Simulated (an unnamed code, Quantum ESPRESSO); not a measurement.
# LiCl (Fm-3m): what a setting does to the phonons, part 3 of 5

Wanted: convergence of the phonon frequencies of LiCl (Fm-3m).

Quantum ESPRESSO 7.5; DFT LDA, scalar-relativistic, plane waves, GBRV ultrasoft pseudopotentials.

So far. Step 6 (Zone-centre analysis): The rule also moves an optical mode by 0.3 cm⁻¹. Step 7 (Modes along a direction of q (1 0 0)): The field moves one mode, from 230 to 413 cm⁻¹; the others stay. The relaxed cell has a = 4.965 Å (conventional setting).

The database entry behind the starting cell differs from later determinations by our own check (0.1 to 0.3 % short, probably kX units), so it need not match the best structure at ambient conditions.

### 11. Zone-centre response, cutoff 22 Ry

It starts from a fresh copy of the ground state of step 10.

File ph.in:

```
phonons
 &inputph
    prefix='x',
    outdir='./tmp',
    fildyn='s.dyn',
    tr2_ph=1.0d-18,
    epsil=.true.,
 /
0.000000000000 0.000000000000 0.000000000000
```

Run with:

```
$ OMP_NUM_THREADS=1 mpirun -n 2 ph.x -nk 2 -in ph.in > ph.out
```

Output:

```text
[banners, grids, parts of the stress and lines that vanish by symmetry left out]
[banner, memory and clock lines left out]
Program PHONON v.7.5

[...]
Exchange-correlation= PZ
                           (   1   1   0   0   0   0   0)
[...]
kinetic-energy cut-off    =      22.0000  Ry
     charge density cut-off    =     132.0000  Ry
     convergence threshold     =      1.0E-18
[...]
Exchange-correlation= PZ
                           (   1   1   0   0   0   0   0)
[...]
q = (   0.0000000   0.0000000   0.0000000 )
     49 Sym.Ops. (with q -> -q+G )
     G cutoff =  294.2817  (   5209 G-vectors)     FFT grid: ( 25, 25, 25)
     G cutoff =  196.1878  (   2891 G-vectors)  smooth grid: ( 20, 20, 20)
     number of k points=    29
[...]
Mode symmetry, O_h (m-3m)  point group:
[...]
Dielectric constant
[...]
End of electric fields calculation
          Dielectric constant in cartesian axis
[...]
Ey  (        0.00000        1.38805        0.00000 )
      Ez  (       -0.00000       -0.00000        1.38805 )
           atom    2  Cl    Mean Z*:       -1.14406
      Ex  (       -1.14406        0.00000       -0.00000 )
      Ey  (        0.00000       -1.14406       -0.00000 )
      Ez  (       -0.00000       -0.00000       -1.14406 )
          Effective charges Sum: Mean:        0.24399
[...]
Effective charges (d Force / dE) in cartesian axis with asr applied:
           atom    1  Li    Mean Z*:        1.26605
[...]
atom    2  Cl    Mean Z*:       -1.26605
[...]
q = (    0.000000000   0.000000000   0.000000000 )
[...]
freq (    1) =      -0.076749 [THz] =      -2.560083 [cm-1]
     freq (    2) =      -0.076749 [THz] =      -2.560083 [cm-1]
     freq (    3) =      -0.076749 [THz] =      -2.560083 [cm-1]
     freq (    4) =       6.905469 [THz] =     230.341647 [cm-1]
     freq (    5) =       6.905469 [THz] =     230.341647 [cm-1]
     freq (    6) =       6.905469 [THz] =     230.341647 [cm-1]
[...]
Mode symmetry, O_h (m-3m)  point group:
     freq (   1-   3) =         -2.6  [cm-1]   --> T_1u G_15  G_4- I
     freq (   4-   6) =        230.3  [cm-1]   --> T_1u G_15  G_4- I
```

### 12. Ground state, cutoff 29 Ry

File scf.in:

```
 &control
    calculation='scf',
    prefix='x',
    outdir='./tmp',
    pseudo_dir='./pseudo',
    tprnfor=.true.,
    tstress=.true.,
 /
 &system
    ibrav=2,
    celldm(1)=9.38154827,
    nat=2,
    ntyp=2,
    ecutwfc=29.0,
    ecutrho=174.0,
    occupations='fixed',
    nbnd=7,
 /
 &electrons
    conv_thr=1.0d-12,
    mixing_beta=0.7,
    electron_maxstep=100,
 /
ATOMIC_SPECIES
 Li      6.9400  Li.upf
 Cl     35.4500  Cl.upf
ATOMIC_POSITIONS crystal
 Li     0.000000000   0.000000000   0.000000000
 Cl     0.500000000   0.500000000   0.500000000
K_POINTS automatic
 8 8 8 0 0 0
```

Run with:

```
$ OMP_NUM_THREADS=1 mpirun -n 2 pw.x -nk 2 -in scf.in > scf.out
```

Output:

```text
[banners, grids, parts of the stress and lines that vanish by symmetry left out]
[banner, memory and clock lines left out]
Program PWSCF v.7.5

[...]
kinetic-energy cutoff     =      29.0000  Ry
     charge density cutoff     =     174.0000  Ry
     scf convergence threshold =      1.0E-12
[...]
Exchange-correlation=  SLA  PZ   NOGX NOGC
                           (   1   1   0   0   0   0   0)
[...]
48 Sym. Ops., with inversion, found
[...]
number of k points=    29
[...]
End of self-consistent calculation
[...]
highest occupied, lowest unoccupied level (ev):     2.3561    8.8489
!    total energy              =     -47.85783607 Ry
[...]
convergence has been achieved in   9 iterations
[...]
atom    1 type  1   force =     0.00000000    0.00000000    0.00000000
     atom    2 type  2   force =     0.00000000    0.00000000    0.00000000
     Total force =     0.000000     Total SCF correction =     0.000000
[...]
total   stress  (Ry/bohr**3)                   (kbar)     P=      -12.54
[...]
XML data file, charge density, pseudopotentials, collected wavefunctions
```

### 13. Zone-centre response, cutoff 29 Ry

It starts from a fresh copy of the ground state of step 12.

ph.in is that of step 11.

Run with:

```
$ OMP_NUM_THREADS=1 mpirun -n 2 ph.x -nk 2 -in ph.in > ph.out
```

Output:

```text
[banners, grids, parts of the stress and lines that vanish by symmetry left out]
[banner, memory and clock lines left out]
Program PHONON v.7.5

[...]
Exchange-correlation= PZ
                           (   1   1   0   0   0   0   0)
[...]
kinetic-energy cut-off    =      29.0000  Ry
     charge density cut-off    =     174.0000  Ry
     convergence threshold     =      1.0E-18
[...]
Exchange-correlation= PZ
                           (   1   1   0   0   0   0   0)
[...]
q = (   0.0000000   0.0000000   0.0000000 )
     49 Sym.Ops. (with q -> -q+G )
     G cutoff =  387.9168  (   7943 G-vectors)     FFT grid: ( 27, 27, 27)
     G cutoff =  258.6112  (   4285 G-vectors)  smooth grid: ( 24, 24, 24)
     number of k points=    29
[...]
Mode symmetry, O_h (m-3m)  point group:
[...]
Dielectric constant
[...]
End of electric fields calculation
          Dielectric constant in cartesian axis
[...]
Ey  (       -0.00000        1.25740       -0.00000 )
      Ez  (        0.00000       -0.00000        1.25740 )
           atom    2  Cl    Mean Z*:       -1.16210
      Ex  (       -1.16210        0.00000        0.00000 )
      Ey  (        0.00000       -1.16210       -0.00000 )
      Ez  (        0.00000       -0.00000       -1.16210 )
          Effective charges Sum: Mean:        0.09530
[...]
Effective charges (d Force / dE) in cartesian axis with asr applied:
           atom    1  Li    Mean Z*:        1.20975
[...]
atom    2  Cl    Mean Z*:       -1.20975
[...]
q = (    0.000000000   0.000000000   0.000000000 )
[...]
freq (    1) =      -0.163123 [THz] =      -5.441191 [cm-1]
     freq (    2) =      -0.163123 [THz] =      -5.441191 [cm-1]
     freq (    3) =      -0.163123 [THz] =      -5.441191 [cm-1]
     freq (    4) =       6.865680 [THz] =     229.014431 [cm-1]
     freq (    5) =       6.865680 [THz] =     229.014431 [cm-1]
     freq (    6) =       6.865680 [THz] =     229.014431 [cm-1]
[...]
Mode symmetry, O_h (m-3m)  point group:
     freq (   1-   3) =         -5.4  [cm-1]   --> T_1u G_15  G_4- I
     freq (   4-   6) =        229.0  [cm-1]   --> T_1u G_15  G_4- I
```

### 14. Ground state, cutoff 36 Ry

Edit scf.in of step 12 so:

```diff
@@ -13,4 +13,4 @@
     ntyp=2,
-    ecutwfc=29.0,
-    ecutrho=174.0,
+    ecutwfc=36.0,
+    ecutrho=216.0,
     occupations='fixed',
```

Run with:

```
$ OMP_NUM_THREADS=1 mpirun -n 2 pw.x -nk 2 -in scf.in > scf.out
```

Output:

```text
[banners, grids, parts of the stress and lines that vanish by symmetry left out]
[banner, memory and clock lines left out]
Program PWSCF v.7.5

[...]
kinetic-energy cutoff     =      36.0000  Ry
     charge density cutoff     =     216.0000  Ry
     scf convergence threshold =      1.0E-12
[...]
Exchange-correlation=  SLA  PZ   NOGX NOGC
                           (   1   1   0   0   0   0   0)
[...]
48 Sym. Ops., with inversion, found
[...]
number of k points=    29
[...]
End of self-consistent calculation
[...]
highest occupied, lowest unoccupied level (ev):     2.3565    8.8447
!    total energy              =     -47.85995550 Ry
[...]
convergence has been achieved in   8 iterations
[...]
atom    1 type  1   force =     0.00000000    0.00000000    0.00000000
     atom    2 type  2   force =     0.00000000    0.00000000    0.00000000
     Total force =     0.000000     Total SCF correction =     0.000000
[...]
total   stress  (Ry/bohr**3)                   (kbar)     P=       -0.62
[...]
XML data file, charge density, pseudopotentials, collected wavefunctions
```

### 15. Linear response at Γ, cutoff 36 Ry

It starts from a fresh copy of the ground state of step 14.

ph.in is that of step 13.

Run with:

```
$ OMP_NUM_THREADS=1 mpirun -n 2 ph.x -nk 2 -in ph.in > ph.out
```

Output:

```text
[banners, grids, parts of the stress and lines that vanish by symmetry left out]
[banner, memory and clock lines left out]
Program PHONON v.7.5

[...]
Exchange-correlation= PZ
                           (   1   1   0   0   0   0   0)
[...]
kinetic-energy cut-off    =      36.0000  Ry
     charge density cut-off    =     216.0000  Ry
     convergence threshold     =      1.0E-18
[...]
Exchange-correlation= PZ
                           (   1   1   0   0   0   0   0)
[...]
q = (   0.0000000   0.0000000   0.0000000 )
     49 Sym.Ops. (with q -> -q+G )
     G cutoff =  481.5518  (  11017 G-vectors)     FFT grid: ( 32, 32, 32)
     G cutoff =  321.0346  (   5985 G-vectors)  smooth grid: ( 25, 25, 25)
     number of k points=    29
[...]
Mode symmetry, O_h (m-3m)  point group:
[...]
Dielectric constant
[...]
End of electric fields calculation
          Dielectric constant in cartesian axis
[...]
Ey  (       -0.00000        1.18195       -0.00000 )
      Ez  (        0.00000       -0.00000        1.18195 )
           atom    2  Cl    Mean Z*:       -1.16601
      Ex  (       -1.16601        0.00000       -0.00000 )
      Ey  (        0.00000       -1.16601        0.00000 )
      Ez  (       -0.00000        0.00000       -1.16601 )
          Effective charges Sum: Mean:        0.01593
[...]
Effective charges (d Force / dE) in cartesian axis with asr applied:
           atom    1  Li    Mean Z*:        1.17398
[...]
atom    2  Cl    Mean Z*:       -1.17398
[...]
q = (    0.000000000   0.000000000   0.000000000 )
[...]
freq (    1) =      -0.461683 [THz] =     -15.400074 [cm-1]
     freq (    2) =      -0.461683 [THz] =     -15.400074 [cm-1]
     freq (    3) =      -0.461683 [THz] =     -15.400074 [cm-1]
     freq (    4) =       6.814432 [THz] =     227.304994 [cm-1]
     freq (    5) =       6.814432 [THz] =     227.304994 [cm-1]
     freq (    6) =       6.814432 [THz] =     227.304994 [cm-1]
[...]
Mode symmetry, O_h (m-3m)  point group:
     freq (   1-   3) =        -15.4  [cm-1]   --> T_1u G_15  G_4- I
     freq (   4-   6) =        227.3  [cm-1]   --> T_1u G_15  G_4- I
```

The highest optical mode without the LO-TO term lies at 227.3 cm⁻¹, -1.7 from the run before.

### 16. Linear response at Γ, cutoff 45 Ry

It starts from a fresh copy of the ground state of step 4.

ph.in is that of step 15.

Output:

```text
[banners, grids, parts of the stress and lines that vanish by symmetry left out]
[banner, memory and clock lines left out]
Program PHONON v.7.5

[...]
Exchange-correlation= PZ
                           (   1   1   0   0   0   0   0)
[...]
kinetic-energy cut-off    =      45.0000  Ry
     charge density cut-off    =     270.0000  Ry
     convergence threshold     =      1.0E-18
[...]
Exchange-correlation= PZ
                           (   1   1   0   0   0   0   0)
[...]
q = (   0.0000000   0.0000000   0.0000000 )
     49 Sym.Ops. (with q -> -q+G )
     G cutoff =  601.9398  (  15473 G-vectors)     FFT grid: ( 36, 36, 36)
     G cutoff =  401.2932  (   8393 G-vectors)  smooth grid: ( 30, 30, 30)
     number of k points=    29
[...]
Mode symmetry, O_h (m-3m)  point group:
[...]
Dielectric constant
[...]
End of electric fields calculation
          Dielectric constant in cartesian axis
[...]
Ey  (       -0.00000        1.15986        0.00000 )
      Ez  (        0.00000        0.00000        1.15986 )
           atom    2  Cl    Mean Z*:       -1.16675
      Ex  (       -1.16675       -0.00000        0.00000 )
      Ey  (        0.00000       -1.16675        0.00000 )
      Ez  (       -0.00000        0.00000       -1.16675 )
          Effective charges Sum: Mean:       -0.00688
[...]
Effective charges (d Force / dE) in cartesian axis with asr applied:
           atom    1  Li    Mean Z*:        1.16331
[...]
atom    2  Cl    Mean Z*:       -1.16331
[...]
q = (    0.000000000   0.000000000   0.000000000 )
[...]
freq (    1) =      -0.254114 [THz] =      -8.476345 [cm-1]
     freq (    2) =      -0.254114 [THz] =      -8.476345 [cm-1]
     freq (    3) =      -0.254114 [THz] =      -8.476345 [cm-1]
     freq (    4) =       6.870526 [THz] =     229.176081 [cm-1]
     freq (    5) =       6.870526 [THz] =     229.176081 [cm-1]
     freq (    6) =       6.870526 [THz] =     229.176081 [cm-1]
[...]
Mode symmetry, O_h (m-3m)  point group:
     freq (   1-   3) =         -8.5  [cm-1]   --> T_1u G_15  G_4- I
     freq (   4-   6) =        229.2  [cm-1]   --> T_1u G_15  G_4- I
```

The highest optical mode without the LO-TO term lies at 229.2 cm⁻¹, +1.9 from the run before.

### 17. Self-consistent run for the response, cutoff 56 Ry

Edit scf.in of step 14 so:

```diff
@@ -13,4 +13,4 @@
     ntyp=2,
-    ecutwfc=36.0,
-    ecutrho=216.0,
+    ecutwfc=56.0,
+    ecutrho=336.0,
     occupations='fixed',
```

Run with:

```
$ OMP_NUM_THREADS=1 mpirun -n 2 pw.x -nk 2 -in scf.in > scf.out
```

Output:

```text
[banners, grids, parts of the stress and lines that vanish by symmetry left out]
[banner, memory and clock lines left out]
Program PWSCF v.7.5

[...]
kinetic-energy cutoff     =      56.0000  Ry
     charge density cutoff     =     336.0000  Ry
     scf convergence threshold =      1.0E-12
[...]
Exchange-correlation=  SLA  PZ   NOGX NOGC
                           (   1   1   0   0   0   0   0)
[...]
48 Sym. Ops., with inversion, found
[...]
number of k points=    29
[...]
c_bands:  1 eigenvalues not converged
     c_bands:  1 eigenvalues not converged
[...]
End of self-consistent calculation
[...]
highest occupied, lowest unoccupied level (ev):     2.3565    8.8441
!    total energy              =     -47.86011263 Ry
[...]
convergence has been achieved in  10 iterations
[...]
atom    1 type  1   force =    -0.00000000   -0.00000000   -0.00000000
     atom    2 type  2   force =     0.00000000   -0.00000000    0.00000000
     Total force =     0.000000     Total SCF correction =     0.000000
[...]
total   stress  (Ry/bohr**3)                   (kbar)     P=       -0.12
[...]
XML data file, charge density, pseudopotentials, collected wavefunctions
```

### 18. Zone-centre response, cutoff 56 Ry

It starts from a fresh copy of the ground state of step 17.

ph.in is that of step 16.

Run with:

```
$ OMP_NUM_THREADS=1 mpirun -n 2 ph.x -nk 2 -in ph.in > ph.out
```

Output:

```text
[banners, grids, parts of the stress and lines that vanish by symmetry left out]
[banner, memory and clock lines left out]
Program PHONON v.7.5

[...]
Exchange-correlation= PZ
                           (   1   1   0   0   0   0   0)
[...]
kinetic-energy cut-off    =      56.0000  Ry
     charge density cut-off    =     336.0000  Ry
     convergence threshold     =      1.0E-18
[...]
Exchange-correlation= PZ
                           (   1   1   0   0   0   0   0)
[...]
q = (   0.0000000   0.0000000   0.0000000 )
     49 Sym.Ops. (with q -> -q+G )
     G cutoff =  749.0806  (  21595 G-vectors)     FFT grid: ( 40, 40, 40)
     G cutoff =  499.3871  (  11647 G-vectors)  smooth grid: ( 32, 32, 32)
     number of k points=    29
[...]
Mode symmetry, O_h (m-3m)  point group:
[...]
Dielectric constant
[...]
End of electric fields calculation
          Dielectric constant in cartesian axis
[...]
Ey  (        0.00000        1.16474        0.00000 )
      Ez  (       -0.00000       -0.00000        1.16474 )
           atom    2  Cl    Mean Z*:       -1.16659
      Ex  (       -1.16659        0.00000        0.00000 )
      Ey  (        0.00000       -1.16659       -0.00000 )
      Ez  (        0.00000       -0.00000       -1.16659 )
          Effective charges Sum: Mean:       -0.00185
[...]
Effective charges (d Force / dE) in cartesian axis with asr applied:
           atom    1  Li    Mean Z*:        1.16567
[...]
atom    2  Cl    Mean Z*:       -1.16567
[...]
q = (    0.000000000   0.000000000   0.000000000 )
[...]
freq (    1) =      -0.347620 [THz] =     -11.595365 [cm-1]
     freq (    2) =      -0.347620 [THz] =     -11.595365 [cm-1]
     freq (    3) =      -0.347620 [THz] =     -11.595365 [cm-1]
     freq (    4) =       6.845758 [THz] =     228.349912 [cm-1]
     freq (    5) =       6.845758 [THz] =     228.349912 [cm-1]
     freq (    6) =       6.845758 [THz] =     228.349912 [cm-1]
[...]
Mode symmetry, O_h (m-3m)  point group:
     freq (   1-   3) =        -11.6  [cm-1]   --> T_1u G_15  G_4- I
     freq (   4-   6) =        228.3  [cm-1]   --> T_1u G_15  G_4- I
```

The highest optical mode without the LO-TO term lies at 228.3 cm⁻¹, -0.8 from the run before.

### 19. The series together: ecutwfc

No sum rule. Series, by row:

```tsv
ecutwfc (Ry)	mode 1 (cm⁻¹)	mode 2 (cm⁻¹)	mode 3 (cm⁻¹)	mode 4 (cm⁻¹)	mode 5 (cm⁻¹)	mode 6 (cm⁻¹)	mean ε∞	pressure (GPa)
16	-14.11	-14.11	-14.11	216.2	216.2	216.2	3.138	-54.4
22	-2.56	-2.56	-2.56	230.3	230.3	230.3	3.175	-10.67
29	-5.44	-5.44	-5.44	229	229	229	3.188	-1.25
36	-15.4	-15.4	-15.4	227.3	227.3	227.3	3.19	-0.06
45	-8.48	-8.48	-8.48	229.2	229.2	229.2	3.19	-0.01
56	-11.6	-11.6	-11.6	228.3	228.3	228.3	3.19	-0.01
```

Shifts of the modes along the series. Frequency less that of the tightest run, optical mode 1 against ecutwfc:

```tsv
ecutwfc (Ry)	frequency less that of the tightest run, optical mode 1 (cm⁻¹)
16.0	-12.2
22.0	1.99
29.0	0.66
36.0	-1.05
45.0	0.83
56.0	0
```

The optical modes lie up to 12.2 cm⁻¹ from the reference run of the series, and 0.83 cm⁻¹ in the run next to it. These are the frequencies of ph.x before the sum rule.

### 20. Self-consistent run for the response, k mesh 2×2×2

Edit scf.in of step 17 so:

```diff
@@ -13,4 +13,4 @@
     ntyp=2,
-    ecutwfc=56.0,
-    ecutrho=336.0,
+    ecutwfc=45.0,
+    ecutrho=270.0,
     occupations='fixed',
@@ -30,2 +30,2 @@
 K_POINTS automatic
- 8 8 8 0 0 0
+ 2 2 2 0 0 0
```

Run with:

```
$ OMP_NUM_THREADS=1 mpirun -n 2 pw.x -nk 2 -in scf.in > scf.out
```

Output:

```text
[banners, grids, parts of the stress and lines that vanish by symmetry left out]
[banner, memory and clock lines left out]
Program PWSCF v.7.5

[...]
kinetic-energy cutoff     =      45.0000  Ry
     charge density cutoff     =     270.0000  Ry
     scf convergence threshold =      1.0E-12
[...]
Exchange-correlation=  SLA  PZ   NOGX NOGC
                           (   1   1   0   0   0   0   0)
[...]
48 Sym. Ops., with inversion, found
[...]
number of k points=     3
[...]
End of self-consistent calculation
[...]
highest occupied, lowest unoccupied level (ev):     2.6391    8.9261
!    total energy              =     -47.80754525 Ry
[...]
convergence has been achieved in  10 iterations
[...]
atom    1 type  1   force =     0.00000000    0.00000000   -0.00000000
     atom    2 type  2   force =     0.00000000    0.00000000    0.00000000
     Total force =     0.000000     Total SCF correction =     0.000000
[...]
total   stress  (Ry/bohr**3)                   (kbar)     P=       73.77
[...]
XML data file, charge density, pseudopotentials, collected wavefunctions
```

(Part 3 of 5 ends here.)

[Host names and launcher messages were left out of these logs when they were recorded.]

[Logs are printed without paths, hosts, clocks, repeated set-up lines and the standing remarks that a program may print on its own settings, such as how far it seeks lower states.]

[Hosts, paths, dates, database ids (printed as entryN), source tags and the programs' standing remarks are cut or masked in the printed files.]
